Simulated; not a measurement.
# Meshes and cutoff for the phonons of Zr (Im-3m, 1 atom in the cell)

Aim: how dense must the meshes and how high the cutoff be for the phonons of Zr (Im-3m, 1 atom in the cell)?

Main program and level: unnamed code; DFT PBEsol, scalar-relativistic, plane waves, PAW; PAW set soft_1.

Most raw output is cut from this account.

This is not the structure that Zr takes at ambient pressure and room temperature (hexagonal, No. 194); it is a model or a phase of other conditions.

## Step 1: Set-up

Symmetry: Im-3m, No. 229, cubic system. Conventional cell: a = 3.521 Å, b = 3.521 Å, c = 3.521 Å, α = 90.00°, β = 90.00°, γ = 90.00°. Nearest to Zr lie 8 Zr at 3.05 Å.

## Step 2: Relaxing to small forces for the phonons

Phonons need a cell at rest on their own settings, so the relaxation is repeated with tight tolerances on forces and stress on the k mesh and occupations of the first response run.

Contents of input.yaml:

```yaml
crystal:
  lattice:
    - [-1.7607413005, 1.7607413005, 1.7607413005]
    - [1.7607413005, -1.7607413005, 1.7607413005]
    - [1.7607413005, 1.7607413005, -1.7607413005]
  atoms:
    - { symbol: Zr, position: [0.0, 0.0, 0.0] }
kpoints:
  mp_grid: { grid: [16, 16, 16] }
hamiltonian:
  xc: pbesol
  pseudopotentials: { kind: paw, paw: { folder: soft_1 }, xc_functional: pbe }
scf:
  occupations: { method: methfessel_paxton, width: 0.2 }
output:
  forces: true
  stress: true
  eigenvalues: true
relax:
  adjacent_minimum: "off"
  f_tol: 0.001
  max_steps: 60
  cell: { stress_tol: 0.01 }
```

On the command line:

```console
$ dft run input.yaml --threads 4 --pin off --max-ram 10240MiB --backend cpu --events-out ev --progress --plain --runs-dir out
```

Run time: 3.7 s. Hardware: 4 threads of Arm Neoverse N1, shared host; peak memory 0.31 GiB.

Little changed from the start: no atom moved by 0.005 Å and no cell edge by 0.1 %.

Numbers from this step:

```
pressure          : -2.83e-5 GPa
volume per atom   : 21.83 Å³
gap on the k-mesh : 0 eV
```

The forces vanish by symmetry and the pressure is 0.000 GPa, within the tolerances set. The cell now holds 21.83 Å³/atom.

## Step 3: The dispersion

Stability and thermal properties need the whole zone. Linear response on a 4×4×4 q mesh gives force constants as far as a supercell of that size would.

input.yaml, the sections that differ from step 2:

```yaml
crystal:
  lattice:
    - [-1.7605290631, 1.7605290631, 1.7605290631]
    - [1.7605290631, -1.7605290631, 1.7605290631]
    - [1.7605290631, 1.7605290631, -1.7605290631]
  atoms:
    - { symbol: Zr, position: [0.0, 0.0, 0.0] }
output:
  eigenvalues: true
phonons:
  method: dfpt
  qmesh: [4, 4, 4]
  temperatures: { t_max: 1000, t_step: 50 }
  qpath:
    path:
      - [[0.0, 0.0, 0.0], [0.5, -0.5, 0.5], [0.0, 0.0, 0.5], [0.0, 0.0, 0.0], [0.25, 0.25, 0.25], [0.5, -0.5, 0.5]]
      - [[0.25, 0.25, 0.25], [0.0, 0.0, 0.5]]
    npoints: 10
# kpoints, hamiltonian, scf: as in step 2
# relax: removed
```

It took 2.5 min on 4 threads; peak memory 2.1 GiB.

This step gave:

```yaml
sum_rule_residual_before_enforcement: 8.05e-5 eV/Å²
lowest_frequency_on_the_path: -75.25 cm⁻¹
highest_frequency_on_the_path_or_at_a_solved_wavevector: 179.5 cm⁻¹
lowest_mode_on_the_q_mesh_acoustic_modes_at_gamma_apart: -74.89 cm⁻¹
```

Frequencies (cm⁻¹) solved at each irreducible wavevector; negative means imaginary. Frequencies by wavevector, by row:

```tsv
q in reciprocal lattice units	star	mode 1	mode 2	mode 3
0 0 0	1	0	0	0
0 0 0.25	12	-35.2	62.7	123.8
0 0 -0.5	6	-74.9	102.2	112.6
0 0.25 0.25	24	-40.6	80.3	137.5
0.25 0.25 0.25	2	61	61	61
0.25 0.25 -0.25	6	105.4	108.8	108.8
0.25 -0.5 -0.5	12	123	144.2	152.7
-0.5 -0.5 -0.5	1	179.5	179.5	179.5
```

Interpolated from a 4×4×4 q mesh. Phonon branches along the path, in cm⁻¹:

```tsv
point	branch 1	branch 2	branch 3
Γ	0	0	0
halfway	105	109	109
H	180	180	180
halfway	123	144	153
N	-75	102	113
halfway	-35	63	124
Γ	0	0	0
halfway	-32	-32	148
P	61	61	61
halfway	91	138	138
H	180	180	180
jump to P	61	61	61
halfway	-71	88	114
N	-75	102	113
```

Symmetry leaves 8 wavevectors to solve. The lowest mode among them, the acoustic zeros apart, lies at q = (0, 0, -0.5) and is imaginary, 74.9i cm⁻¹, so the energy falls along it.

## Step 4: Another q mesh, q mesh 2×2×2

The q mesh is changed to 2×2×2, to see how far the force constants must reach.

input.yaml, as its differences from that of step 3:

```diff
@@ -18,3 +18,3 @@
   method: dfpt
-  qmesh: [4, 4, 4]
+  qmesh: [2, 2, 2]
   temperatures: { t_max: 1000, t_step: 50 }
```

Elapsed: 24 s, on 4 threads; peak memory 0.8 GiB.

Numbers from this step:

```
lowest frequency on the path : -74.89 cm⁻¹
```

Frequencies (cm⁻¹) solved at each irreducible wavevector; negative means imaginary. Frequencies by wavevector, by row:

```tsv
q in reciprocal lattice units	star	mode 1	mode 2	mode 3
0 0 0	1	0	0	0
0 0 -0.5	6	-74.9	102.2	112.6
-0.5 -0.5 -0.5	1	179.5	179.5	179.5
```

Interpolated from a 2×2×2 q mesh, rough between the solved points. The phonon branches at the labelled points (cm⁻¹):

```tsv
point	branch 1	branch 2	branch 3
Γ	0	0	0
halfway	80	115	115
H	180	180	180
halfway	115	146	150
N	-75	102	113
halfway	-53	72	80
Γ	0	0	0
halfway	-23	-23	96
P	26	26	26
halfway	87	132	132
H	180	180	180
jump to P	26	26	26
halfway	-66	75	93
N	-75	102	113
```

The highest branch reaches 180 cm⁻¹ on this path, at H. A branch goes imaginary (drawn negative), down to -74.9 cm⁻¹ at N, so this structure is not a minimum of the harmonic energy.

## Step 5: Another q mesh, k-mesh 18×18×18, q mesh 3×3×3

The q mesh is changed to 3×3×3, to see how far the force constants must reach; the k mesh is 18×18×18, against 16×16×16 in the base run, so that the q mesh divides it.

input.yaml, as its differences from that of step 4:

```diff
@@ -8,3 +8,3 @@
 kpoints:
-  mp_grid: { grid: [16, 16, 16] }
+  mp_grid: { grid: [18, 18, 18] }
 hamiltonian:
@@ -18,3 +18,3 @@
   method: dfpt
-  qmesh: [2, 2, 2]
+  qmesh: [3, 3, 3]
   temperatures: { t_max: 1000, t_step: 50 }
```

The job ended after 99 s (4 threads; peak memory 1.7 GiB; 6.3 min of CPU time).

Frequencies (cm⁻¹) solved at each irreducible wavevector; negative means imaginary. Frequencies by wavevector, by row:

```tsv
q in reciprocal lattice units	star	mode 1	mode 2	mode 3
0 0 0	1	0	0	0
0 0 0.3333	12	-53.6	76.1	142.1
0 0.3333 0.3333	8	53.5	86.1	86.1
0.3333 0.3333 -0.3333	6	146.1	146.1	147.5
```

## Step 6: Another q mesh, k-mesh 18×18×18, q mesh 6×6×6

The q mesh is changed to 6×6×6, to see how far the force constants must reach; the k mesh is 18×18×18, against 16×16×16 in the base run, so that the q mesh divides it.

input.yaml, as its differences from that of step 5:

```diff
@@ -18,3 +18,3 @@
   method: dfpt
-  qmesh: [3, 3, 3]
+  qmesh: [6, 6, 6]
   temperatures: { t_max: 1000, t_step: 50 }
```

Elapsed: 11 min, on 4 threads; peak memory 2.9 GiB; 44 min of CPU time.

Frequencies (cm⁻¹) solved at each irreducible wavevector; negative means imaginary. Frequencies by wavevector, by row:

```tsv
q in reciprocal lattice units	star	mode 1	mode 2	mode 3
0 0 0	1	0	0	0
0 0 0.1667	12	-14.6	44.7	89.2
0 0 0.3333	12	-53.6	76.1	142.1
0 0 -0.5	6	-73.3	102.8	116.7
0 0.1667 0.1667	24	-34.2	61.6	140.4
0 0.1667 0.3333	48	-50.4	91	130.9
0 0.3333 0.3333	8	53.5	86.1	86.1
0.1667 0.1667 0.1667	8	17.9	17.9	141.4
0.1667 0.1667 0.3333	12	31.9	59.8	65.7
0.1667 0.1667 -0.1667	6	71.9	71.9	94.2
0.1667 0.3333 -0.3333	24	55.4	109.5	137
0.1667 -0.5 -0.5	12	80	129.2	137.9
0.1667 -0.5 -0.3333	24	105.2	136	148.2
0.3333 0.3333 -0.3333	6	146.1	146.1	147.5
0.3333 -0.5 -0.5	12	154.5	160.7	161.1
-0.5 -0.5 -0.5	1	177.3	177.3	177.3
```

## Step 7: Side by side

Times are for 4 threads of Arm Neoverse N1, shared host. The runs compared:

```tsv
no.	q mesh	k-mesh	lowest frequency on the path (cm⁻¹)	time	memory (GiB)
1	2×2×2	16×16×16	-74.89	24 s	0.80
2	3×3×3	18×18×18	-80.33	99 s	1.7
3	6×6×6	18×18×18	-73.29	11 min	2.9
```

The runs together. Table of phonon density of states by wavenumber; read off at these points; values in 1/cm⁻¹/cell:

```tsv
wavenumber (cm⁻¹)	2×2×2, 16×16×16	3×3×3, 18×18×18	6×6×6, 18×18×18
-70.0	0.00705	0.00567	0.00310
-60.0	0.0120	0.00901	0.00673
-50.0	0.0186	0.0127	0.0112
-40.0	0.0112	0.00961	0.00939
-30.0	0.00664	0.00579	0.00656
-20.0	0.00400	0.00401	0.00438
-10.0	0.0023	0.00347	0.00398
0.0	0.00196	0.00338	0.00370
10.0	0.00219	0.00349	0.00371
20.0	0.00315	0.00399	0.00407
30.0	0.00477	0.00524	0.00654
40.0	0.00705	0.00726	0.0117
50.0	0.00944	0.00971	0.0122
60.0	0.0119	0.0122	0.0131
70.0	0.0147	0.0158	0.0136
80.0	0.0183	0.0159	0.0145
90.0	0.0237	0.0145	0.0156
100.0	0.0381	0.0146	0.0178
110.0	0.0328	0.0154	0.0180
120.0	0.0215	0.0176	0.0213
130.0	0.0164	0.0231	0.0250
140.0	0.0131	0.0531	0.0413
143.0	0.0122	0.0685	0.0397
150.0	0.0103	0.0165	0.0221
160.0	0.00775	0.00894	0.0108
170.0	0.00502	-	0.00354
```

## Step 8: Another k mesh, k-mesh 6×6×6, q mesh 2×2×2

The k mesh is changed to 6×6×6 on a small fixed q mesh, to find the coarsest that serves.

input.yaml, as its differences from that of step 6:

```diff
@@ -8,3 +8,3 @@
 kpoints:
-  mp_grid: { grid: [18, 18, 18] }
+  mp_grid: { grid: [6, 6, 6] }
 hamiltonian:
@@ -18,3 +18,3 @@
   method: dfpt
-  qmesh: [6, 6, 6]
+  qmesh: [2, 2, 2]
   temperatures: { t_max: 1000, t_step: 50 }
```

Run time: 2.9 s. Hardware: 4 threads; peak memory 0.36 GiB.

The run finished; it serves as a test, and its numbers are not taken as the result.

## Step 9: Another k mesh, k-mesh 8×8×8, q mesh 2×2×2

The k mesh is changed to 8×8×8 on a small fixed q mesh, to find the coarsest that serves.

input.yaml, as its differences from that of step 8:

```diff
@@ -8,3 +8,3 @@
 kpoints:
-  mp_grid: { grid: [6, 6, 6] }
+  mp_grid: { grid: [8, 8, 8] }
 hamiltonian:
```

It took 4.7 s on 4 threads; peak memory 0.42 GiB.

The run finished; it serves as a test, and its numbers are not taken as the result.

## Step 10: Another k mesh, k-mesh 12×12×12, q mesh 2×2×2

The k mesh is changed to 12×12×12 on a small fixed q mesh, to find the coarsest that serves.

input.yaml, as its differences from that of step 9:

```diff
@@ -8,3 +8,3 @@
 kpoints:
-  mp_grid: { grid: [8, 8, 8] }
+  mp_grid: { grid: [12, 12, 12] }
 hamiltonian:
```

Elapsed: 11 s, on 4 threads; peak memory 0.52 GiB.

Against step 4 (now k-mesh 12×12×12), the highest frequency on the path or at a solved wavevector goes from 180 cm⁻¹ to 174 cm⁻¹ and the lowest mode on the q mesh (acoustic modes at Γ apart) goes from -74.9 cm⁻¹ to -75.9 cm⁻¹.

## Step 11: Another k mesh, q mesh 2×2×2

The k mesh is changed to 16×16×16 on a small fixed q mesh, to find the coarsest that serves.

input.yaml, as its differences from that of step 10:

```diff
@@ -8,3 +8,3 @@
 kpoints:
-  mp_grid: { grid: [12, 12, 12] }
+  mp_grid: { grid: [16, 16, 16] }
 hamiltonian:
```

Run time: 24 s. Hardware: 4 threads; peak memory 0.8 GiB; 89 s of CPU time.

## Step 12: Another k mesh, k-mesh 24×24×24, q mesh 2×2×2

The k mesh is changed to 24×24×24 on a small fixed q mesh, to find the coarsest that serves.

input.yaml, as its differences from that of step 11:

```diff
@@ -8,3 +8,3 @@
 kpoints:
-  mp_grid: { grid: [16, 16, 16] }
+  mp_grid: { grid: [24, 24, 24] }
 hamiltonian:
```

Wall time 74 s (4 threads); peak memory 1.9 GiB.

Frequencies (cm⁻¹) solved at each irreducible wavevector; negative means imaginary. Frequencies by wavevector, by row:

```tsv
q in reciprocal lattice units	star	mode 1	mode 2	mode 3
0 0 0	1	0	0	0
0 0 -0.5	6	-74.5	102.3	114.8
-0.5 -0.5 -0.5	1	177.3	177.3	177.3
```

Against step 4 (now k-mesh 24×24×24), the highest frequency on the path or at a solved wavevector goes from 180 to 177 cm⁻¹.

## Step 13: The series together

Times are for 4 threads of Arm Neoverse N1, shared host. The runs compared:

```tsv
no.	k-mesh	lowest mode on the q mesh (acoustic modes at Γ apart) (cm⁻¹)	highest frequency on the path or at a solved wavevector (cm⁻¹)	time	memory (GiB)
1	12×12×12	-75.92	174.2	11 s	0.52
2	16×16×16	-74.89	179.5	24 s	0.8
3	24×24×24	-74.54	177.3	74 s	1.9
```

The runs together. Phonon density of states against wavenumber; read off at these points; values in 1/cm⁻¹/cell:

```tsv
wavenumber (cm⁻¹)	12×12×12	16×16×16	24×24×24
-70.0	0.00628	0.00705	0.00639
-60.0	0.0102	0.0120	0.0112
-50.0	0.0138	0.0186	0.0181
-45.0	0.0180	0.0138	0.0155
-40.0	0.0141	0.0112	0.0119
-30.0	0.00752	0.00664	0.00688
-20.0	0.00440	0.00400	0.00410
-10.0	0.00268	0.0023	0.00245
0.0	0.00203	0.00196	0.00195
10.0	0.00207	0.00219	0.00211
20.0	0.00257	0.00315	0.0029
30.0	0.00419	0.00477	0.00468
40.0	0.00609	0.00705	0.00696
50.0	0.00835	0.00944	0.00934
60.0	0.0108	0.0119	0.0117
70.0	0.0134	0.0147	0.0145
80.0	0.0165	0.0183	0.0180
90.0	0.0207	0.0237	0.0230
100.0	0.0274	0.0381	0.0353
103.0	0.0308	0.0376	0.0388
110.0	0.0387	0.0328	0.0340
120.0	0.0321	0.0215	0.0230
130.0	0.0201	0.0164	0.0171
140.0	0.0149	0.0131	0.0134
150.0	0.0111	0.0103	0.0104
160.0	0.00775	0.00775	0.00762
170.0	0.00377	0.00502	0.00454
```

## Step 14: Another cutoff, cutoff 170 eV, q mesh 2×2×2

The cutoff is set to 170 eV on a small fixed q mesh.

input.yaml, as its differences from that of step 12:

```diff
@@ -8,3 +8,3 @@
 kpoints:
-  mp_grid: { grid: [24, 24, 24] }
+  mp_grid: { grid: [16, 16, 16] }
 hamiltonian:
@@ -25 +25,3 @@
     npoints: 10
+basis:
+  ecutwfc: 170
```

It took 8.6 s on 4 threads; peak memory 0.53 GiB.

The run finished; it serves as a test, and its numbers are not taken as the result.

## Step 15: Another cutoff, cutoff 230 eV, q mesh 2×2×2

The cutoff is set to 230 eV on a small fixed q mesh.

input.yaml, as its differences from that of step 14:

```diff
@@ -26,2 +26,2 @@
 basis:
-  ecutwfc: 170
+  ecutwfc: 230
```

It took 11 s on 4 threads; peak memory 0.57 GiB; 38 s of CPU time.

The run finished; it serves as a test, and its numbers are not taken as the result.

## Step 16: Another cutoff, cutoff 290 eV, q mesh 2×2×2

The cutoff is set to 290 eV on a small fixed q mesh.

input.yaml, as its differences from that of step 15:

```diff
@@ -26,2 +26,2 @@
 basis:
-  ecutwfc: 230
+  ecutwfc: 290
```

Wall time 14 s (4 threads); peak memory 0.63 GiB.

The run finished; it serves as a test, and its numbers are not taken as the result.

## Step 17: Another cutoff, cutoff 360 eV, q mesh 2×2×2

The cutoff is set to 360 eV on a small fixed q mesh.

input.yaml, as its differences from that of step 16:

```diff
@@ -26,2 +26,2 @@
 basis:
-  ecutwfc: 290
+  ecutwfc: 360
```

It took 17 s on 4 threads; peak memory 0.71 GiB; 61 s of CPU time.

## Step 18: Another cutoff, cutoff 550 eV, q mesh 2×2×2

The cutoff is set to 550 eV on a small fixed q mesh.

input.yaml, as its differences from that of step 17:

```diff
@@ -26,2 +26,2 @@
 basis:
-  ecutwfc: 360
+  ecutwfc: 550
```

It took 28 s on 4 threads; peak memory 0.97 GiB; 1.8 min of CPU time.

## Step 19: Summary of results

| Item | Value |
| --- | --- |
| lowest mode on the q mesh (acoustic modes at Γ apart), k-mesh 6×6×6 | -84.0 cm⁻¹ |
| lowest mode on the q mesh (acoustic modes at Γ apart), k-mesh 8×8×8 | -88.7 cm⁻¹ |
| lowest mode on the q mesh (acoustic modes at Γ apart), k-mesh 12×12×12 | -75.9 cm⁻¹ |
| lowest mode on the q mesh (acoustic modes at Γ apart), k-mesh 16×16×16 | -74.9 cm⁻¹ |
| lowest mode on the q mesh (acoustic modes at Γ apart), k-mesh 24×24×24 | -74.5 cm⁻¹ |
| lowest mode on the q mesh (acoustic modes at Γ apart), cutoff 170 eV | 24.5 cm⁻¹ |
| lowest mode on the q mesh (acoustic modes at Γ apart), cutoff 230 eV | -80.2 cm⁻¹ |
| lowest mode on the q mesh (acoustic modes at Γ apart), cutoff 290 eV | -73.6 cm⁻¹ |
| lowest mode on the q mesh (acoustic modes at Γ apart), cutoff 360 eV | -74.9 cm⁻¹ |
| lowest mode on the q mesh (acoustic modes at Γ apart), cutoff 550 eV | -74.9 cm⁻¹ |

The base run has imaginary modes (down to 75i cm⁻¹), and the series also tests whether they stay. Over the whole q mesh series, coarse runs included, the lowest frequency on the path runs from -80.3 to -73.3 cm⁻¹; the two finest runs still differ by up to 2.0 cm⁻¹, so convergence is not shown. The k mesh changes along this series too, so part of the change is its. Over the whole k mesh series, coarse runs included, the lowest mode on the q mesh (acoustic modes at Γ apart) runs from -88.7 to -74.5 cm⁻¹; the two finest runs still differ by up to 2.2 cm⁻¹ in a solved mode, so convergence is not shown. Over the whole cutoff series, coarse runs included, the lowest mode on the q mesh (acoustic modes at Γ apart) runs from -80.2 to 24.5 cm⁻¹; from 290 eV on all solved modes stay within 1.3 cm⁻¹ of the finest run (550 eV), against a tolerance of 1.8. All runs share the cell relaxed at the base settings, which is not exactly at rest under another k mesh or cutoff. With no gap, or one that is small against the smearing, the frequencies hang on the k mesh and the smearing, most of all near Kohn anomalies. The PAW files were made for PBE and serve the other functionals too. These are harmonic frequencies at zero temperature: anharmonic shifts, linewidths and thermal expansion are left out.

[Logs are printed without paths, hosts, clocks, repeated set-up lines and the standing remarks that a program may print on its own settings, such as how far it seeks lower states.]

[Hosts, paths, dates, database ids (printed as entryN), source tags and the programs' standing remarks are cut or masked in the printed files.]
